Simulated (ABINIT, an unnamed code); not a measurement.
# SnAs (Fm-3m): phonons and their coupling to the electrons, part 2 of 6

Aim: phonons of metallic SnAs (Fm-3m) and how strongly they couple to the electrons.

ABINIT 10.8.3; DFT PBE, scalar-relativistic, plane waves, PseudoDojo norm-conserving pseudopotentials.

So far. Step 3 (Relaxation): The volume changes by +7.1 % in this run and stands +7.1 % from the first cell. Step 4 (Self-consistent run for the response): The cell stands at -0.77 GPa: the relaxation ran with a smoothed and higher cutoff, and the difference is a stress of the finite basis. The relaxed cell has a = 5.812 Å (conventional setting).

The database entry behind the starting cell differs from later determinations by our own check (an axis about 0.7 % short against later determinations), so it need not match the best structure at ambient conditions.

**5. Linear response at Γ**

At q = 0 one unit cell holds all displacements. The response is solved for single atoms along the cell's directions, and symmetry skips those that follow from others. The crystal is treated as a metal, which screens a static field, so no field response is asked.

dfpt_gamma.abi reads:

```

# common to the responses
getwfk_filepath "gso_WFK"
kptopt 2
nqpt 1
qpt 0.0 0.0 0.0
asr 0
chneut 0

# displacements
rfphon 1
rfatpol 1 2
rfdir 1 1 1
tolvrs 1.0d-10
prtwf 0
prtpot 1

# basis, mesh and filling
ecut 38.0
ngkpt 8 8 8
nshiftk 1
shiftk 0.0 0.0 0.0
istwfk *1
occopt 7
tsmear 0.01
nband 22
nstep 100
diemac 1000000.0
prtebands 0
prtgsr 0

# cell and atoms
acell 3*1.0 Angstrom
rprim 
    0.0 2.906180371 2.906180371
    2.906180371 0.0 2.906180371
    2.906180371 2.906180371 0.0
ntypat 2
znucl 50 33
natom 2
typat 1 2
xred 
    0.0 0.0 0.0
    0.5 0.5 0.5
pp_dirpath "./pseudo"
pseudos "Sn.upf, As.upf"
```

Run with:

```sh
OMP_NUM_THREADS=1 mpirun -n 16 abinit dfpt_gamma.abi > dfpt_gamma.log
```

Numbers of over 12 decimals in the logs are rounded to 6 here.

dfpt_gamma.abo, the main output file:

```text
[banners, grids, parts of the stress and lines that vanish by symmetry left out]
- input  file    -> dfpt_gamma.abi
- output file    -> dfpt_gamma.abo
- root for input  files -> dfpt_gammai
- root for output files -> dfpt_gammao

 Symmetries : space group Fm -3 m (#225); Bravais cF (face-center cubic)
================================================================================
 Values of the parameters that define the memory need of the present run (RF).
     intxc =       0      iscf =       7    lmnmax =       6     lnmax =       6
     mgfft =      45  mpssoang =       3    mqgrid =    3001     natom =       2
  nloc_mem =       1    nspden =       1   nspinor =       1    nsppol =       1
      nsym =      48    n1xccc =    2501    ntypat =       2    occopt =       7
   xclevel =       2
-    mband =          22        mffmem =           1         mkmem =          17
-   mkqmem =          17        mk1mem =          17           mpw =        3727
      nfft =       91125          nkpt =         260
- my_mband =          22
================================================================================
================================================================================

--------------------------------------------------------------------------------
------------- Echo of variables that govern the present computation ------------
--------------------------------------------------------------------------------
-
- outvars: echo of selected default values
-   iomode0 =  0 , fftalg0 =312 , wfoptalg0 =  0
-
- outvars: echo of global parameters not present in the input file
-  max_nthreads =    1
-
 -outvars: echo values of preprocessed input variables
 [... echo left out ...]
================================================================================

 chkinp: Checking input parameters for consistency.

[...]
== DATASET  1 ==================================================================
-   mpi_nproc: 16, omp_nthreads: 1 (-1 if OMP is not activated)

--- !DatasetInfo
iteration_state: {dtset: 1, }
dimensions: {natom: 2, nkpt: 260, mband: 22, nsppol: 1, nspinor: 1, nspden: 1, mpw: 3727, }
cutoff_energies: {ecut:  38.0, pawecutdg:  -1.0, }
electrons: {nelect:   2.90000000E+01, charge:   0.00000000E+00, occopt:   7.00000000E+00, tsmear:   1.00000000E-02, }
meta: {optdriver: 1, rfphon: 1, }
...

 mkfilename: getwfk from: gso_WFK

 Real(R)+Recip(G) space primitive vectors, cartesian coordinates (Bohr,Bohr^-1):
 R(1)=  0.0000000  5.4918850  5.4918850  G(1)= -0.0910434  0.0910434  0.0910434
 R(2)=  5.4918850  0.0000000  5.4918850  G(2)=  0.0910434 -0.0910434  0.0910434
 R(3)=  5.4918850  5.4918850  0.0000000  G(3)=  0.0910434  0.0910434 -0.0910434
 Unit cell volume ucvol=  3.3127929E+02 bohr^3
 Angles (23,13,12)=  6.00000000E+01  6.00000000E+01  6.00000000E+01 degrees
 setup1 : take into account q-point for computing boxcut.

 getcut: wavevector=  0.0000  0.0000  0.0000  ngfft=  45  45  45
         ecut(hartree)=     38.000   => boxcut(ratio)=   2.04155

--- Pseudopotential description ------------------------------------------------
- pspini: atom type   1  psp file is ./pseudo/Sn.upf

- pspini: atom type   2  psp file is ./pseudo/As.upf

   1.78523737E+03                                ecore*ucvol(ha*bohr**3)
--------------------------------------------------------------------------------

 ==>  initialize data related to q vector <==

 The list of irreducible perturbations for this q vector is:
    1)    idir= 1    ipert=   1
    2)    idir= 1    ipert=   2

[...]
The perturbation idir=   2  ipert=   1 is
 symmetric of a previously calculated perturbation.
 So, its SCF calculation is not needed.

 The perturbation idir=   3  ipert=   1 is
 symmetric of a previously calculated perturbation.
 So, its SCF calculation is not needed.

 The perturbation idir=   2  ipert=   2 is
 symmetric of a previously calculated perturbation.
 So, its SCF calculation is not needed.

 The perturbation idir=   3  ipert=   2 is
 symmetric of a previously calculated perturbation.
 So, its SCF calculation is not needed.

--------------------------------------------------------------------------------
 Perturbation wavevector (in red.coord.)   0.000000  0.000000  0.000000
 Perturbation : displacement of atom   1   along direction   1
 Found     4 symmetries that leave the perturbation invariant.

[...]
dfpt_looppert : total number of electrons, from k and k+q
  fully or partially occupied states are    2.900000E+01 and    2.900000E+01.
 Initialisation of the first-order wave-functions :
  ireadwf=   0

--- !BeginCycle
iteration_state: {dtset: 1, }
solver: {iscf: 7, nstep: 100, nline: 4, wfoptalg: 0, }
tolerances: {tolvrs: 1.00E-10, }
...

     iter   2DEtotal(Ha)        deltaE(Ha) residm    vres2
-ETOT  1   5.031200     -2.011E+04 2.543E+01 2.400E+02
 ETOT  2  0.661245     -4.370E+00 1.515E-01 2.428E+02
 ETOT  3  0.596720     -6.453E-02 8.530E-03 1.497E+01
 ETOT  4  0.595282     -1.437E-03 1.377E-03 2.509E+00
 ETOT  5  0.594548     -7.347E-04 3.400E-04 1.955E-03
[...]
At SCF step   10       vres2   =  5.89E-11 < tolvrs=  1.00E-10 =>converged.
[...]
Mean square residual over all n,k,spin=   67.949E-11; max=  71.608E-08

 Thirteen components of 2nd-order total energy (hartree) are
 1,2,3: 0th-order hamiltonian combined with 1st-order wavefunctions
     kin0=   2.59235066E+04 eigvalue=   2.13360072E+03  local=  -1.24178058E+04
 4,5,6: 1st-order hamiltonian combined with 1st and 0th-order wfs
 loc psp =  -5.15610576E+03  Hartree=   1.69103464E+03     xc=  -3.41830650E+02
 note that "loc psp" includes a xc core correction that could be resolved
 7,8,9: eventually, occupation + non-local contributions
    edocc=   3.62615499E+01     enl0=   3.08477588E+03   enl1=  -3.50629800E+04
 1-9 gives the relaxation energy (to be shifted if some occ is /=2.0)
   erelax=  -2.01095429E+04
 10,11,12 Non-relaxation  contributions : frozen-wavefunctions and Ewald
 fr.local=   2.31228299E+03 fr.nonlo=   1.75266123E+04  Ewald=   1.60171953E+02
 13,14 Frozen wf xc core corrections (1) and (2)
 frxc 1  =  -7.29040611E+02  frxc 2 =   8.40110782E+02
 Resulting in :
 2DEtotal=    0.5945469987E+00 Ha. Also 2DEtotal=    0.161784480224E+02 eV
    (2DErelax=   -2.0109542883E+04 Ha. 2DEnonrelax=    2.0110137430E+04 Ha)
    (  non-var. 2DEtotal :    5.9454770946E-01 Ha)

[...]
Perturbation wavevector (in red.coord.)   0.000000  0.000000  0.000000
 Perturbation : displacement of atom   2   along direction   1
 Found     4 symmetries that leave the perturbation invariant.

--------------------------------------------------------------------------------

--------------------------------------------------------------------------------

 dfpt_looppert : total number of electrons, from k and k+q
  fully or partially occupied states are    2.900000E+01 and    2.900000E+01.
 Initialisation of the first-order wave-functions :
  ireadwf=   0

--- !BeginCycle
iteration_state: {dtset: 1, }
solver: {iscf: 7, nstep: 100, nline: 4, wfoptalg: 0, }
tolerances: {tolvrs: 1.00E-10, }
...

     iter   2DEtotal(Ha)        deltaE(Ha) residm    vres2
-ETOT  1   11.385293082410     -5.906E+04 4.618E+01 3.040E+02
[...]
ETOT  9  0.582509     -1.455E-10 2.077E-07 7.216E-09
 ETOT 10  0.582509      3.856E-10 6.111E-08 6.797E-11

 At SCF step   10       vres2   =  6.80E-11 < tolvrs=  1.00E-10 =>converged.
[...]
Mean square residual over all n,k,spin=   39.491E-12; max=  61.111E-09

 Thirteen components of 2nd-order total energy (hartree) are
 1,2,3: 0th-order hamiltonian combined with 1st-order wavefunctions
     kin0=   6.05810156E+04 eigvalue=   6.52103033E+03  local=  -2.02867717E+04
 4,5,6: 1st-order hamiltonian combined with 1st and 0th-order wfs
 loc psp =  -9.54180503E+03  Hartree=   3.82002943E+03     xc=  -8.91944193E+02
 note that "loc psp" includes a xc core correction that could be resolved
 7,8,9: eventually, occupation + non-local contributions
    edocc=   3.57393937E+01     enl0=   9.29035771E+03   enl1=  -1.08597108E+05
 1-9 gives the relaxation energy (to be shifted if some occ is /=2.0)
   erelax=  -5.90694566E+04
 10,11,12 Non-relaxation  contributions : frozen-wavefunctions and Ewald
 fr.local=   4.59172093E+03 fr.nonlo=   5.42879011E+04  Ewald=   1.60171953E+02
 13,14 Frozen wf xc core corrections (1) and (2)
 frxc 1  =  -1.03392318E+03  frxc 2 =   1.06416828E+03
 Resulting in :
 2DEtotal=    0.5825085656E+00 Ha. Also 2DEtotal=    0.158508655699E+02 eV
    (2DErelax=   -5.9069456606E+04 Ha. 2DEnonrelax=    5.9070039114E+04 Ha)
    (  non-var. 2DEtotal :    5.8251125602E-01 Ha)

[...]
---- first-order wavefunction calculations are completed ----

 ==> Compute Derivative Database <==

 [... matrices left out ...]
  Phonon wavevector (reduced coordinates) :  0.00000  0.00000  0.00000
 Phonon energies in Hartree :
   2.301836E-05  2.301836E-05  2.301836E-05  3.401841E-04  3.401841E-04
   3.401841E-04
 Phonon frequencies in cm-1    :
-  5.051947E+00  5.051947E+00  5.051947E+00  7.466177E+01  7.466177E+01
-  7.466177E+01

== END DATASET(S) ==============================================================
================================================================================

 -outvars: echo values of variables after computation
            acell      1.8897261259E+00  1.8897261259E+00  1.8897261259E+00 Bohr
           etotal      5.8250856559E-01
            fcart      0.0000000000E+00  0.0000000000E+00  0.0000000000E+00
           strten      0.0000000000E+00  0.0000000000E+00  0.0000000000E+00
================================================================================
```

Hardware: 16 MPI ranks of Arm Neoverse V2, shared host.

This step gave:

```
largest acoustic frequency at the zone centre before the sum rule : 5.05 cm⁻¹
highest optical zone-centre mode (no LO-TO term)                  : 74.66 cm⁻¹
lowest optical zone-centre mode                                   : 74.66 cm⁻¹
```

The acoustic modes at Γ come out as far as 5.0 cm⁻¹ from zero, where they should vanish, a small numerical error.

**6. Phonons on a q mesh**

Linear response treats each wavevector of the 4×4×4 mesh in the unit cell; the first-order potentials are kept for the electron-phonon matrix elements.

dfpt_q.abi reads:

```
ndtset 7

# wavevectors
qpt1 0.25 0.0 0.0
qpt2 0.5 0.0 0.0
qpt3 0.25 0.25 0.0
qpt4 0.5 0.25 0.0
qpt5 -0.25 0.25 0.0
qpt6 0.5 0.5 0.0
qpt7 -0.25 0.5 0.25

# displacements
getwfk_filepath "gso_WFK"
getwfq_filepath "gso_WFK"
kptopt 3
nqpt 1
rfphon 1
rfatpol 1 2
rfdir 1 1 1
tolvrs 1.0d-10
prtwf 0
prtpot 1

# basis, mesh and filling
ecut 38.0
ngkpt 8 8 8
nshiftk 1
shiftk 0.0 0.0 0.0
istwfk *1
occopt 7
tsmear 0.01
nband 22
nstep 100
diemac 1000000.0
prtebands 0
prtgsr 0

# cell and atoms
acell 3*1.0 Angstrom
rprim 
    0.0 2.906180371 2.906180371
    2.906180371 0.0 2.906180371
    2.906180371 2.906180371 0.0
ntypat 2
znucl 50 33
natom 2
typat 1 2
xred 
    0.0 0.0 0.0
    0.5 0.5 0.5
pp_dirpath "./pseudo"
pseudos "Sn.upf, As.upf"
```

Run with:

```sh
OMP_NUM_THREADS=1 mpirun -n 16 abinit dfpt_q.abi > dfpt_q.log
```

dfpt_q.abo, the main output file:

```text
[banners, grids, parts of the stress and lines that vanish by symmetry left out]
- input  file    -> dfpt_q.abi
- output file    -> dfpt_q.abo
- root for input  files -> dfpt_qi
[...]
DATASET    1 : space group Fm -3 m (#225); Bravais cF (face-center cubic)
[...]
nfft =       91125          nkpt =         512
[...]
DATASET    2 : space group Fm -3 m (#225); Bravais cF (face-center cubic)
[...]
nfft =       91125          nkpt =         512
[...]
DATASET    3 : space group Fm -3 m (#225); Bravais cF (face-center cubic)
[...]
nfft =       91125          nkpt =         512
[...]
DATASET    4 : space group Fm -3 m (#225); Bravais cF (face-center cubic)
[...]
nfft =       91125          nkpt =         512
[...]
DATASET    5 : space group Fm -3 m (#225); Bravais cF (face-center cubic)
[...]
nfft =       91125          nkpt =         512
[...]
DATASET    6 : space group Fm -3 m (#225); Bravais cF (face-center cubic)
[...]
nfft =       91125          nkpt =         512
[...]
DATASET    7 : space group Fm -3 m (#225); Bravais cF (face-center cubic)
[...]
nfft =       91125          nkpt =         512
[...]
== DATASET  1 ==================================================================
[...]
cutoff_energies: {ecut:  38.0, pawecutdg:  -1.0, }
[...]
Perturbation : displacement of atom   1   along direction   1
[...]
-ETOT  1   8.477341     -2.039E+04 2.559E+01 8.314E+04
 ETOT  2   2.648405     -5.829E+00 6.379E+00 1.975E+03
 ETOT  3   2.535179     -1.132E-01 3.582E-01 1.054E+02
 ETOT  4   2.531517     -3.663E-03 3.030E-01 1.247E+01
 ETOT  5   2.531042     -4.745E-04 1.646E-01 6.241E-01
[...]
At SCF step   13       vres2   =  9.42E-12 < tolvrs=  1.00E-10 =>converged.
[...]
Perturbation : displacement of atom   1   along direction   2
[...]
-ETOT  1   6.172011     -2.011E+04 2.538E+01 4.493E+02
[...]
At SCF step   11       vres2   =  3.35E-11 < tolvrs=  1.00E-10 =>converged.
[...]
Perturbation : displacement of atom   2   along direction   1
[...]
-ETOT  1   13.052621174049     -5.939E+04 4.656E+01 4.631E+04
[...]
At SCF step   13       vres2   =  8.44E-12 < tolvrs=  1.00E-10 =>converged.
[...]
Perturbation : displacement of atom   2   along direction   2
[...]
-ETOT  1   12.249602155419     -5.907E+04 4.604E+01 4.200E+02
[...]
At SCF step   11       vres2   =  3.98E-11 < tolvrs=  1.00E-10 =>converged.
[...]
Phonon wavevector (reduced coordinates) :  0.25000  0.00000  0.00000
 Phonon energies in Hartree :
[...]
Phonon frequencies in cm-1    :
-  6.334706E+01  6.334706E+01  8.288320E+01  1.017518E+02  1.017518E+02
-  1.086657E+02
[...]
== DATASET  2 ==================================================================
[...]
cutoff_energies: {ecut:  38.0, pawecutdg:  -1.0, }
[...]
- 33.00000  15.00000  171031                  znucl, zion, pspdat
[...]
Perturbation : displacement of atom   1   along direction   1
[...]
-ETOT  1   6.499367     -2.024E+04 2.568E+01 3.343E+02
[...]
At SCF step   12       vres2   =  4.44E-11 < tolvrs=  1.00E-10 =>converged.
[...]
Perturbation : displacement of atom   1   along direction   2
[...]
-ETOT  1   5.730750     -2.028E+04 2.541E+01 2.047E+02
[...]
At SCF step   12       vres2   =  2.40E-11 < tolvrs=  1.00E-10 =>converged.
[...]
Perturbation : displacement of atom   2   along direction   1
[...]
-ETOT  1   13.228043186484     -5.921E+04 4.649E+01 1.938E+03
[...]
At SCF step   12       vres2   =  4.62E-12 < tolvrs=  1.00E-10 =>converged.
[...]
Perturbation : displacement of atom   2   along direction   2
[...]
-ETOT  1   13.049011004285     -5.926E+04 4.672E+01 1.572E+03
[...]
ETOT 10   2.129617      1.091E-10 1.298E+01 1.897E-09
 ETOT 11   2.129617     -2.401E-10 1.419E+01 6.105E-11
 At SCF step   11       vres2   =  6.10E-11 < tolvrs=  1.00E-10 =>converged.
[...]
Phonon wavevector (reduced coordinates) : -0.25000  0.50000  0.25000
 Phonon energies in Hartree :
[...]
Phonon frequencies in cm-1    :
-  5.463951E+01  5.463951E+01  1.004064E+02  1.188649E+02  1.192928E+02
-  1.192928E+02
[...]
fcart7     0.0000000000E+00  0.0000000000E+00  0.0000000000E+00
       
================================================================================
```

This step gave:

* lowest mode on the q mesh (acoustic ones at the zone centre apart): 38.2 cm⁻¹

Frequencies (cm⁻¹) before the sum rule at the irreducible wavevectors but Γ, which is solved apart; negative means imaginary. Frequencies by wavevector:

```csv
q (fractions),star,mode 1,mode 2,mode 3,mode 4,mode 5,mode 6
0.25 0 0,8,63.35,63.35,82.88,101.8,101.8,108.7
0.5 0 0,4,98.45,98.45,120.2,120.2,131.4,141.2
0.25 0.25 0,6,38.2,38.2,71.9,71.9,103.8,137
0.5 0.25 0,24,69.1,73.74,95.13,120.7,120.8,130.1
-0.25 0.25 0,12,52.87,92.97,108.6,117.7,126.8,130.9
0.5 0.5 0,3,39.76,39.76,56.94,96.4,96.4,137.4
-0.25 0.5 0.25,6,54.64,54.64,100.4,118.9,119.3,119.3
```

(Continued in part 3 of 6.)

[Host names and launcher messages were left out of these logs when they were recorded.]

[Logs are printed without paths, hosts, clocks, repeated set-up lines and the standing remarks that a program may print on its own settings, such as how far it seeks lower states.]

[Hosts, paths, dates, database ids (printed as entryN), source tags and the programs' standing remarks are cut or masked in the printed files.]
